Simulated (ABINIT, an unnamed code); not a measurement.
Consider BaO, space group Fm-3m.

```cif
data_structure
_symmetry_space_group_name_H-M 'P 1'
_symmetry_Int_Tables_number 1
_cell_length_a 3.8553
_cell_length_b 3.8553
_cell_length_c 3.8553
_cell_angle_alpha 60.000
_cell_angle_beta 60.000
_cell_angle_gamma 60.000
_cell_volume 40.52
loop_
_atom_site_label
_atom_site_type_symbol
_atom_site_fract_x
_atom_site_fract_y
_atom_site_fract_z
_atom_site_occupancy
Ba1 Ba 0.00000 0.00000 0.00000 1
O2 O 0.50000 0.50000 0.50000 1
```

Method: DFT LDA, scalar-relativistic, plane waves, PseudoDojo norm-conserving pseudopotentials (ABINIT 10.8.3). Settings: cutoff 36 Ha, 6×6×6 k-mesh, nonlocal form spherical harmonics, fixed occupations, acoustic sum rule “1”, chneut 1.

No LO-TO term; unit eigenvectors of the mass-weighted matrix, from anaddb's displacements.

The database entry behind the starting cell differs from later determinations by our own check (0.1 to 0.3 % short, probably kX units), so it need not match the best structure at ambient conditions.

**Question.** Give the vibrational modes at Γ at this level of theory.

2 atoms give 6 modes, of which three are translations at zero and 3 are optical. In the optical mode the centre of mass rests, so O takes the share M(Ba)/(M(O) + M(Ba)) = 90 % of the kinetic energy. The highest mode in this list at Γ lies at 98.1 cm⁻¹.

Modes at Γ, with each element's share of the kinetic energy:

```tsv
mode	frequency (cm⁻¹)	symmetry	Ba %	O %
1	0.0	acoustic	90	10
2	0.0	acoustic	90	10
3	0.0	acoustic	90	10
4	98.1	T1u	10	90
5	98.1	T1u	10	90
6	98.1	T1u	10	90
```

Displacements in mode 4 (98.1 cm⁻¹), the largest set to 1:
```
Ba1  0.00  0.00 -0.12
O2   0.00  0.00  1.00
```

Measured cost of this study's runs, whether or not they are used above (ABINIT, LDA, BaO, 2 atoms, k-mesh 6×6×6, cutoff 36 Ha), on shared hosts:

| run | hardware | wall time |
| --- | --- | --- |
| single point | 2 MPI ranks of Intel Xeon at 2.70GHz | 26 s |
| zone-centre linear response | 2 MPI ranks of Intel Xeon at 2.70GHz | 19 min |
| zone-centre analysis | 1 thread of Intel Xeon at 2.70GHz | 0.67 s |

Each time is that of one step. Some steps read the files of earlier runs, which need not all be listed here.

[Host names and launcher messages were left out of these logs when they were recorded.]

[Logs are printed without paths, hosts, clocks, repeated set-up lines and the standing remarks that a program may print on its own settings, such as how far it seeks lower states.]

[Hosts, paths, dates, database ids (printed as entryN), source tags and the programs' standing remarks are cut or masked in the printed files.]
